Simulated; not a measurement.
# Bilayer Bi2TeSe2: surface electronic structure, part 2 of 3

How far below the vacuum do the levels of bilayer Bi2TeSe2 lie, and where along the normal do they sit?

DFT, PBEsol, plane-wave PAW, default files, scalar-relativistic (the session's first sound run).

So far, ionisation potential, upper face (eV): step 3 (relaxing the atoms) 5.53.

### 4. Layer-resolved bands, DOS and potential (continued)

A(k,E), total over k along the path and E. Zero: valence-band maximum.

Ten even steps from '_' (0.0 eV⁻¹) to '@' (9.2 eV⁻¹), each cell a mean:
```
__..--====------======------====--::..................::::__
--------====----::::::::::::::::::....::::::......::--==----
======----====::..______________..--====--::::::--==========
....::::::::::==--::..________::------==============--::....
........::::::::======::::::------==--------------::........
====--------==----====******++====----------------::----====
------================--==--==++======------------====------
______......::::--==++++==++==----::::::::::::::::::....____
________________......::::::::......________________________
________..........::::::::::::::::......____________________
--------======++++++++++++++****++==--------::::::----------
------------------==++******++====================--====----
::::::::::::--==++++##%%@@%%%%**====--------------::::::::::
::::::::::--++++++****++++++++**##**++==--------------::::::
==----==++==========--......------==++++++++======--==----==
--========--====--..__________..::::------==++++++++====----
++====----==--::__________________::::::::::::::::--====++++
--====----..________________________..::::..........::------
......__________________________________....................
____________________________________________________________
____________________________________________________________
____________________________________________________________
```
Columns: k along the path (Å⁻¹) from 0 to 2.37; rows upwards: E (eV) from -7.36 to 5.67.

A(k,E), top over k along the path and E. Zero: valence-band maximum.

Values in eV⁻¹, 12 rows by 16 columns, each cell a mean:
```
0.32 0.45 0.57 0.55 0.64 0.76 0.75 0.75 0.70 0.42 0.31 0.32 0.33 0.33 0.43 0.35
0.64 0.65 0.60 0.61 0.37 0.15 0.13 0.13 0.28 0.57 0.66 0.62 0.59 0.70 0.68 0.64
0.52 0.50 0.57 0.53 0.66 0.75 0.61 0.69 0.69 0.68 0.66 0.66 0.66 0.51 0.46 0.52
0.65 0.73 0.79 0.85 0.86 0.80 0.94 0.88 0.88 0.80 0.69 0.63 0.62 0.74 0.75 0.65
0.10 0.11 0.14 0.23 0.35 0.53 0.54 0.53 0.42 0.30 0.27 0.27 0.28 0.20 0.12 0.10
0.36 0.38 0.46 0.56 0.68 0.73 0.60 0.70 0.69 0.50 0.38 0.31 0.29 0.31 0.34 0.36
0.54 0.56 0.58 0.58 0.75 1.16 1.85 1.50 0.89 0.77 0.76 0.74 0.72 0.64 0.58 0.54
0.62 0.60 0.72 0.94 1.09 1.03 0.58 0.81 1.15 1.11 1.02 0.89 0.83 0.76 0.62 0.61
0.81 0.89 0.83 0.77 0.48 0.15 0.07 0.09 0.31 0.53 0.59 0.71 0.78 0.86 0.89 0.83
0.60 0.53 0.41 0.17 0.06 0.03 0.03 0.03 0.05 0.13 0.29 0.34 0.33 0.37 0.51 0.60
0.08 0.06 0.04 0.03 0.02 0.02 0.02 0.02 0.02 0.03 0.04 0.08 0.11 0.10 0.09 0.08
0.02 0.02 0.02 0.02 0.01 0.01 0.01 0.01 0.01 0.01 0.02 0.02 0.02 0.02 0.02 0.02
```
Columns: k along the path (Å⁻¹) from 0 to 2.37; rows upwards: E (eV) from -7.36 to 5.67.

A(k,E), middle over k along the path and E. Zero: valence-band maximum.

Ten even steps from '_' (0.02 eV⁻¹) to '@' (3.20 eV⁻¹), each cell a mean:
```
__..::--::..............__......________..................__
------------::::....__________....____..............::------
------::------::________________..::::::::......::::--------
__....::::..::::::..__________..::::::::::::::::::--::....__
..........::::::----::::....::::::--::::::::::::::..........
--------------::::----======------::::::::::::::::::::------
::------------==------::::::--------------------::--------::
________........::----==--==--::::::::::::::::::::....______
____________________..::::::......__________________________
____________........::::::::::........______________________
------------========--::::::--==------::::::::::::::::::::--
::::::::::::::::::--====--==--------::::::::::--::::::--::::
......::::::::--====++##@@%%**++----::::::::::::::::........
....::::..::--====++**%%##%%****++======----::::::::::::::..
----::----============::..::======++++++====------::--------
::----==----------::__________::--::::--==++++++++==----::::
==----::------::..______________..::......::::::::--====--==
--====----::..______________________..::..............::----
......__________________________________....................
____________________________________________________________
____________________________________________________________
____________________________________________________________
```
Columns: k along the path (Å⁻¹) from 0 to 2.37; rows upwards: E (eV) from -7.36 to 5.67.

Peaks of A(k,E) at the labelled points: for each region the eleven nearest the zero at most, each over 6 % of that point's highest, and the highest may be left out; weight and spread sum the levels within three half widths or 0.3 eV, so near peaks share levels. Peaks of the spectral function, the first 40 of 88 rows:

```csv
point,weight on,E (eV),A (1/eV),weight near the peak,rms spread of levels (eV)
K,total,-4.92,4.004,3,0.235
K,total,-4.32,5.982,6,0.231
K,total,-3.9,5.134,6,0.231
K,total,-2.86,4.942,4,0.17
K,total,-1.6,3.967,3,0.19
K,total,-1.24,2.953,5,0.406
K,total,-0.7,4.253,4,0.282
K,total,1.88,4.224,3,0.128
K,total,2.62,5.353,4,0.213
K,total,4.28,5.623,6,0.226
K,total,4.7,5.64,6,0.226
K,top,-4.92,0.578,0.349,0.202
K,top,-4.28,1.015,1.112,0.225
K,top,-3.88,1.115,1.112,0.225
K,top,-2.86,1.073,0.983,0.191
K,top,-1.62,0.779,0.563,0.183
K,top,-1.24,0.527,0.932,0.411
K,top,-0.7,0.756,0.665,0.271
K,top,1.88,0.898,0.648,0.131
K,top,2.62,1.28,0.963,0.211
K,top,4.26,1.16,1.113,0.225
K,top,4.68,0.927,1.113,0.225
K,middle,-4.92,1.6,1.255,0.231
K,middle,-4.36,1.573,2.364,0.422
K,middle,-3.88,1.277,1.497,0.245
K,middle,-2.86,1.626,1.222,0.149
K,middle,-1.6,0.897,0.689,0.196
K,middle,-1.22,0.771,1.262,0.401
K,middle,-0.7,1.238,1.183,0.28
K,middle,1.88,1.226,0.89,0.131
K,middle,2.62,1.555,1.19,0.218
K,middle,4.3,1.405,1.713,0.217
K,middle,4.7,1.844,1.713,0.217
Γ,total,-1.68,12.06,10,0.193
Γ,total,-0.68,7.657,6,0.173
Γ,total,-0.02,2.872,3,0.286
Γ,total,0.94,3.52,4,0.282
Γ,total,1.38,5.148,5,0.261
Γ,total,1.62,5.122,4,0.151
Γ,total,2.4,7.346,6,0.161
```

The DOS has structure finer than the step of the table below, so its rows give means over 1 eV, whole bins alone (the curve runs from -24.8 to 5.37 eV). Peaks (eV: height): total -22.9: 154; Se 4p -3.2: 5.03, -2.6: 5.93, -1.1: 5.42, -0.6: 5.45; Bi 6p 2.0: 6.92, 2.4: 4.89, 3.9: 4.50, 4.3: 3.97; Te 5p -3.9: 2.16, -1.7: 2.20, -1.1: 3.81, -0.7: 5.01; Bi 6s -12.9: 1.47, -11.1: 2.46, -10.6: 4.65, -9.9: 3.90.

DOS against E, zero at the valence-band maximum; means over each step; 7 of 8 lines; values in states/eV/cell:

| E (eV) | total | Se 4p | Bi 6p | Te 5p | Bi 6s | Se 4s | Te 5s |
| --- | --- | --- | --- | --- | --- | --- | --- |
| -24 | 0 | 0 | 0 | 0 | 0 | 0 | 0 |
| -23 | 40.0 | 0.0261 | 0.00262 | 0.0128 | 1.8e-4 | 0.0168 | 0.00483 |
| -22 | 0.00293 | 0 | 0 | 0 | 0 | 0 | 0 |
| -21 | 0 | 0 | 0 | 0 | 0 | 0 | 0 |
| -20 | 0 | 0 | 0 | 0 | 0 | 0 | 0 |
| -19 | 0 | 0 | 0 | 0 | 0 | 0 | 0 |
| -18 | 0 | 0 | 0 | 0 | 0 | 0 | 0 |
| -17 | 0 | 0 | 0 | 0 | 0 | 0 | 0 |
| -16 | 0 | 0 | 0 | 0 | 0 | 0 | 0 |
| -15 | 7.4e-4 | 0 | 2.5e-5 | 6.9e-6 | 2.4e-4 | 4.2e-4 | 4.2e-5 |
| -14 | 1.40 | 0.0364 | 0.0886 | 0.0205 | 0.442 | 0.741 | 0.0727 |
| -13 | 4.75 | 0.125 | 0.411 | 0.0569 | 1.02 | 3.03 | 0.0960 |
| -12 | 2.55 | 0.0361 | 0.284 | 0.0153 | 0.275 | 1.61 | 0.324 |
| -11 | 4.97 | 0.196 | 0.321 | 0.133 | 2.14 | 0.770 | 1.40 |
| -10 | 4.18 | 0.200 | 0.155 | 0.145 | 2.09 | 0.715 | 0.866 |
| -9 | 1.45 | 0.0728 | 0.0664 | 0.0195 | 0.660 | 0.159 | 0.470 |
| -8 | 0.689 | 0.0363 | 0.0169 | 0.00319 | 0.315 | 0.118 | 0.199 |
| -7 | 0 | 0 | 0 | 0 | 6.0e-6 | 0 | 3.6e-6 |
| -6 | 0.0271 | 0.00873 | 0.0111 | 0.00658 | 1.1e-4 | 4.1e-4 | 2.6e-5 |
| -5 | 2.47 | 0.729 | 1.02 | 0.648 | 0.00769 | 0.0383 | 0.00965 |
| -4 | 6.41 | 2.53 | 2.35 | 1.31 | 0.0594 | 0.0574 | 0.0646 |
| -3 | 8.84 | 4.31 | 2.94 | 1.17 | 0.0985 | 0.150 | 0.0976 |
| -2 | 7.22 | 3.73 | 1.70 | 1.43 | 0.104 | 0.112 | 0.0585 |
| -1 | 8.71 | 4.27 | 0.548 | 3.24 | 0.438 | 0.0542 | 0.0195 |
| 0 | 2.32 | 1.29 | 0.120 | 0.645 | 0.196 | 0.0157 | 0.00895 |
| 1 | 2.10 | 0.445 | 1.35 | 0.0193 | 0.0170 | 0.0991 | 0.0774 |
| 2 | 8.64 | 2.72 | 4.88 | 0.241 | 0.0587 | 0.131 | 0.181 |
| 3 | 5.14 | 1.16 | 2.63 | 0.799 | 0.0352 | 0.0781 | 0.0208 |
| 4 | 7.32 | 1.10 | 3.07 | 1.34 | 0.0109 | 0.0477 | 0.00877 |

Simulated valence spectra by photon energy, shown to 13 eV, since a deeper line would dwarf them at some energies; the 100 % can be that line's tail at the edge; this run's widths, added to any smearing of the DOS itself: Gaussian 0.1 eV, Lorentzian 0.2 eV. The intensity by binding energy, zero at the valence-band maximum; values in % of the maximum within 13 eV:

| binding energy (eV) | 21.2 eV | 40.8 eV | 400 eV | 1486.7 eV | 5414.7 eV |
| --- | --- | --- | --- | --- | --- |
| -1.0 | 1.82 | 1.81 | 1.69 | 1.82 | 1.27 |
| -0.5 | 3.43 | 3.18 | 3.18 | 3.34 | 2.28 |
| 0.0 | 13.3 | 11.0 | 12.4 | 13.0 | 8.73 |
| 0.5 | 85.2 | 70.6 | 78.8 | 80.6 | 53.3 |
| 1.0 | 89.6 | 78.0 | 81.7 | 82.2 | 54.1 |
| 1.5 | 58.6 | 54.9 | 52.2 | 50.3 | 32.6 |
| 2.0 | 74.9 | 75.0 | 63.7 | 61.2 | 41.3 |
| 2.5 | 95.2 | 93.1 | 78.7 | 79.9 | 57.3 |
| 3.0 | 89.0 | 91.4 | 71.9 | 73.7 | 54.6 |
| 3.5 | 67.0 | 64.6 | 52.4 | 57.4 | 44.3 |
| 4.0 | 74.4 | 74.6 | 56.3 | 63.3 | 50.4 |
| 4.5 | 33.3 | 31.0 | 24.9 | 30.2 | 25.3 |
| 5.0 | 27.5 | 23.7 | 20.3 | 26.0 | 22.2 |
| 5.5 | 6.37 | 5.72 | 5.02 | 6.43 | 5.47 |
| 6.0 | 1.87 | 2.18 | 1.78 | 2.23 | 1.90 |
| 6.5 | 1.16 | 1.59 | 1.34 | 1.70 | 1.51 |
| 7.0 | 0.863 | 1.39 | 1.27 | 1.65 | 1.55 |
| 7.5 | 0.781 | 1.43 | 1.67 | 2.15 | 2.21 |
| 8.0 | 1.42 | 2.56 | 5.28 | 6.46 | 7.43 |
| 8.5 | 2.71 | 4.59 | 11.2 | 13.6 | 16.1 |
| 9.0 | 4.62 | 6.98 | 17.9 | 22.2 | 26.9 |
| 9.5 | 4.77 | 7.93 | 19.6 | 23.9 | 28.4 |
| 10.0 | 12.1 | 18.7 | 48.5 | 58.9 | 71.0 |
| 10.5 | 7.28 | 14.5 | 36.0 | 44.9 | 55.6 |
| 11.0 | - | 14.6 | 37.0 | 45.8 | 55.3 |
| 11.5 | - | 16.6 | 38.0 | 44.7 | 51.0 |
| 12.0 | - | 11.4 | 20.9 | 21.5 | 22.0 |
| 12.5 | - | 47.5 | 95.2 | 95.9 | 96.2 |

Maxima picked by a test of local sharpness, so broad peaks and shoulders can be missing; peaks within 0.45 eV of a curve's cut are left out. Valence peaks, by row, the first 40 of 65 rows:

```
photon energy (eV)  binding energy (eV)  height (% of the maximum within 13 eV)  main shell  its share (%)
              21.2                9.908                                   13.25       Bi 6s           45.1
              21.2                9.158                                   5.634       Bi 6s          43.65
              21.2                3.908                                   80.09       Se 4p          52.32
              21.2                3.158                                   93.28       Se 4p          60.76
              21.2                2.608                                     100       Se 4p          67.02
              21.2                2.258                                   90.48       Se 4p           65.1
              21.2                1.808                                   80.73       Se 4p          71.85
              21.2                1.108                                   92.18       Se 4p          68.83
              21.2               0.7081                                   98.87       Se 4p          65.89
              40.8                22.91                                    7497       Bi 5d          99.98
              40.8                13.56                                   17.52       Se 4s          63.56
              40.8                13.01                                   29.66       Se 4s          66.75
              40.8                12.46                                   50.35       Se 4s          74.27
              40.8                11.26                                    22.8       Se 4s          35.88
              40.8                10.61                                   16.07       Se 4s          28.91
              40.8                9.908                                   20.25       Se 4s             33
              40.8                3.958                                   79.33       Bi 6p          45.45
              40.8                3.158                                   94.74       Se 4p           52.5
              40.8                2.658                                     100       Se 4p          59.32
              40.8                2.258                                   90.92       Se 4p          60.53
              40.8                1.808                                    77.2       Se 4p          71.66
              40.8                1.108                                   81.12       Se 4p           72.8
              40.8               0.7081                                   83.16       Se 4p          70.52
               400                22.91                                    1353       Bi 5d          99.87
               400                13.51                                   40.05       Se 4s          76.58
               400                12.91                                   65.33       Se 4s          83.24
               400                12.46                                     100       Se 4s          89.54
               400                11.21                                   57.47       Te 5s          42.13
               400                10.61                                   39.87       Bi 6s           43.8
               400                9.908                                   53.85       Se 4s          30.67
               400                3.908                                    60.8       Se 4p          64.79
               400                3.158                                   74.97       Se 4p          70.74
               400                2.608                                   82.14       Se 4p          76.32
               400                2.258                                   75.02       Se 4p          73.16
               400                1.758                                   70.58       Se 4p           76.4
               400                1.108                                   83.88       Se 4p           70.5
               400               0.7081                                   90.46       Se 4p          67.28
              1487                22.91                                    4749       Bi 5d          99.96
              1487                12.91                                   73.56       Se 4s           77.6
              1487                12.46                                     100       Se 4s          84.38
```

The planar mean, electrostatic potential oscillates, so the rows of the table below give means over windows of 2 Å about each position, cut where the curve ends. Its maxima inside the range that stand out by 2 % of the span (Å: eV): 10.2: -0.820, 11.2: 1.66, 12.2: -0.978, 15.9: 2.68, 19.6: -0.978, 20.6: 1.66, 21.6: -0.820. Its minima: 9.1: -12.1, 10.6: -1.72, 11.9: -1.78, 13.3: -12.1, 18.6: -12.1, 19.9: -1.78, 21.2: -1.72, 22.7: -12.1.

From the valence-band maximum. Planar mean, electrostatic potential against z; means over each step:

| z (Å) | planar mean, electrostatic potential (eV) |
| --- | --- |
| 0 | 5.50 |
| 2 | 5.50 |
| 4 | 5.50 |
| 6 | 4.57 |
| 8 | -4.00 |
| 10 | -4.60 |
| 12 | -1.90 |
| 14 | -6.40 |
| 16 | 0.320 |
| 18 | -7.10 |
| 20 | -1.05 |
| 22 | -5.64 |
| 24 | -2.82 |
| 26 | 4.96 |
| 28 | 5.50 |
| 30 | 5.50 |

The intensity has structure finer than the step of the table below, so its rows give means over 2 eV, whole bins alone (the curve runs from -24.8 to 1.47 eV). Peaks (eV: height): Se K-beta valence -2.3: 100.0; Se K-beta valence, E along x -2.4: 97.9; Se K-beta valence, E along y -2.4: 97.9; Se K-beta valence, E along z -1.8: 106; Se L3-N1 -12.7: 99.8.

Shapes are the site's partial DOS without matrix elements, which overweights lines from ligand s bands. Intensity against emission energy less the core level's binding energy, zero at the valence-band maximum; means over each step; values in % of the unpolarised maximum:

```
emission energy less the core level's binding energy (eV)  Se K-beta valence  Se K-beta valence, E along x  Se K-beta valence, E along y  Se K-beta valence, E along z  Se L3-N1
                                                      -22              0.862                         0.865                         0.865                         0.855     0.755
                                                      -20              0.925                         0.922                         0.922                         0.931     0.953
                                                      -18               1.20                          1.20                          1.20                          1.22      1.81
                                                      -16               1.80                          1.77                          1.77                          1.86      5.33
                                                      -14               3.46                          3.32                          3.32                          3.73      44.1
                                                      -12               5.67                          5.96                          5.96                          5.10      68.6
                                                      -10               8.14                          8.79                          8.79                          6.83      25.8
                                                       -8               10.2                          10.3                          10.3                          9.97      7.43
                                                       -6               24.8                          25.3                          25.3                          23.6      2.44
                                                       -4               70.4                          71.6                          71.6                          68.1      3.96
                                                       -2               96.9                          93.8                          93.8                           103      4.44
                                                        0               57.8                          54.6                          54.6                          64.2      1.53
```

Sums over each group's atoms; left-over states aren't shared out by site. Site centres, by row:

```
       group  element  shell  occupied states  centre of occupied part (eV)  centre up to the window's top (eV)
     layer 1       Se     4s            1.892                        -11.67                              -10.97
     layer 1       Se     4p            4.422                        -2.478                              -1.196
     layer 2       Bi     6s            1.964                         -9.78                              -9.604
     layer 2       Bi     6p            2.484                         -4.36                             -0.2863
     layer 2       Bi     5d            9.998                        -22.88                              -22.87
     layer 3       Te     5s            1.844                        -10.04                              -9.164
     layer 3       Te     5p            4.428                        -2.556                              -1.004
      middle       Se     4s            3.805                        -11.73                               -11.1
      middle       Se     4p             8.75                        -2.832                              -1.369
other layers       Bi     6s            5.884                        -9.788                              -9.596
other layers       Bi     6p            7.552                        -4.302                             -0.2722
other layers       Bi     5d               30                        -22.86                              -22.86
other layers       Te     5s            1.844                        -10.04                              -9.164
other layers       Te     5p            4.428                        -2.556                              -1.004
other layers       Se     4s            1.892                        -11.67                              -10.97
other layers       Se     4p            4.422                        -2.478                              -1.196
```

The spectra weight each projected shell by its atomic cross section (Dirac–Hartree–Slater) and angular factor, for unpolarised light with the analyser at 90° from the beam. Broadening, on top of any smearing of the DOS itself: a Gaussian of 0.1 eV and a Lorentzian of 0.2 eV plus 0 times the binding energy (full widths), Fermi edge at 300 K. Each atom is damped by exp[−depth/(λ cos θ)], θ = 60° from the normal, λ from the universal curve. Curves are cut 10 eV under the photon energy, above any shell that the free atom's threshold puts out of reach, or at the lower edge of the window: 10.6 eV at 21.2 eV, 24.9 eV at 40.8 eV, 24.9 eV at 400 eV, 24.9 eV at 1486.7 eV and 24.9 eV at 5414.7 eV. Dipole terms alone, which is rough above 3 keV; no background, satellites or final-state effects.

How the area divides among the shells (%):

| shell | 21.2 eV | 40.8 eV | 400 eV | 1486.7 eV | 5414.7 eV |
| --- | --- | --- | --- | --- | --- |
| Se 4s | 0.0 | 1.3 | 11.6 | 4.7 | 5.8 |
| Se 4p | 61.5 | 5.4 | 19.4 | 6.6 | 3.6 |
| Bi 6s | 2.5 | 0.2 | 3.8 | 2.3 | 4.5 |
| Bi 6p | 19.2 | 2.8 | 2.2 | 1.9 | 3.5 |
| Bi 5d | 0.0 | 89.1 | 54.8 | 79.9 | 77.0 |
| Te 5s | 0.1 | 0.2 | 3.3 | 1.7 | 2.6 |
| Te 5p | 16.7 | 1.1 | 4.8 | 2.9 | 3.0 |

Run time: 37 s on 4 threads of Arm Neoverse V2, shared host (SCF, states at listed k-points and DOS, PBEsol, Bi2TeSe2, 10 atoms, k-mesh 6×6×1, cutoff 420 eV).

(Part 2 of 3 ends here.)

[Logs are printed without paths, hosts, clocks, repeated set-up lines and the standing remarks that a program may print on its own settings, such as how far it seeks lower states.]

[Hosts, paths, dates, database ids (printed as entryN), source tags and the programs' standing remarks are cut or masked in the printed files.]

[Maps of the electrostatic potential energy from the program leave out the sawtooth potential of an applied field or a dipole correction, so their vacuum need not be flat; work functions include it.]
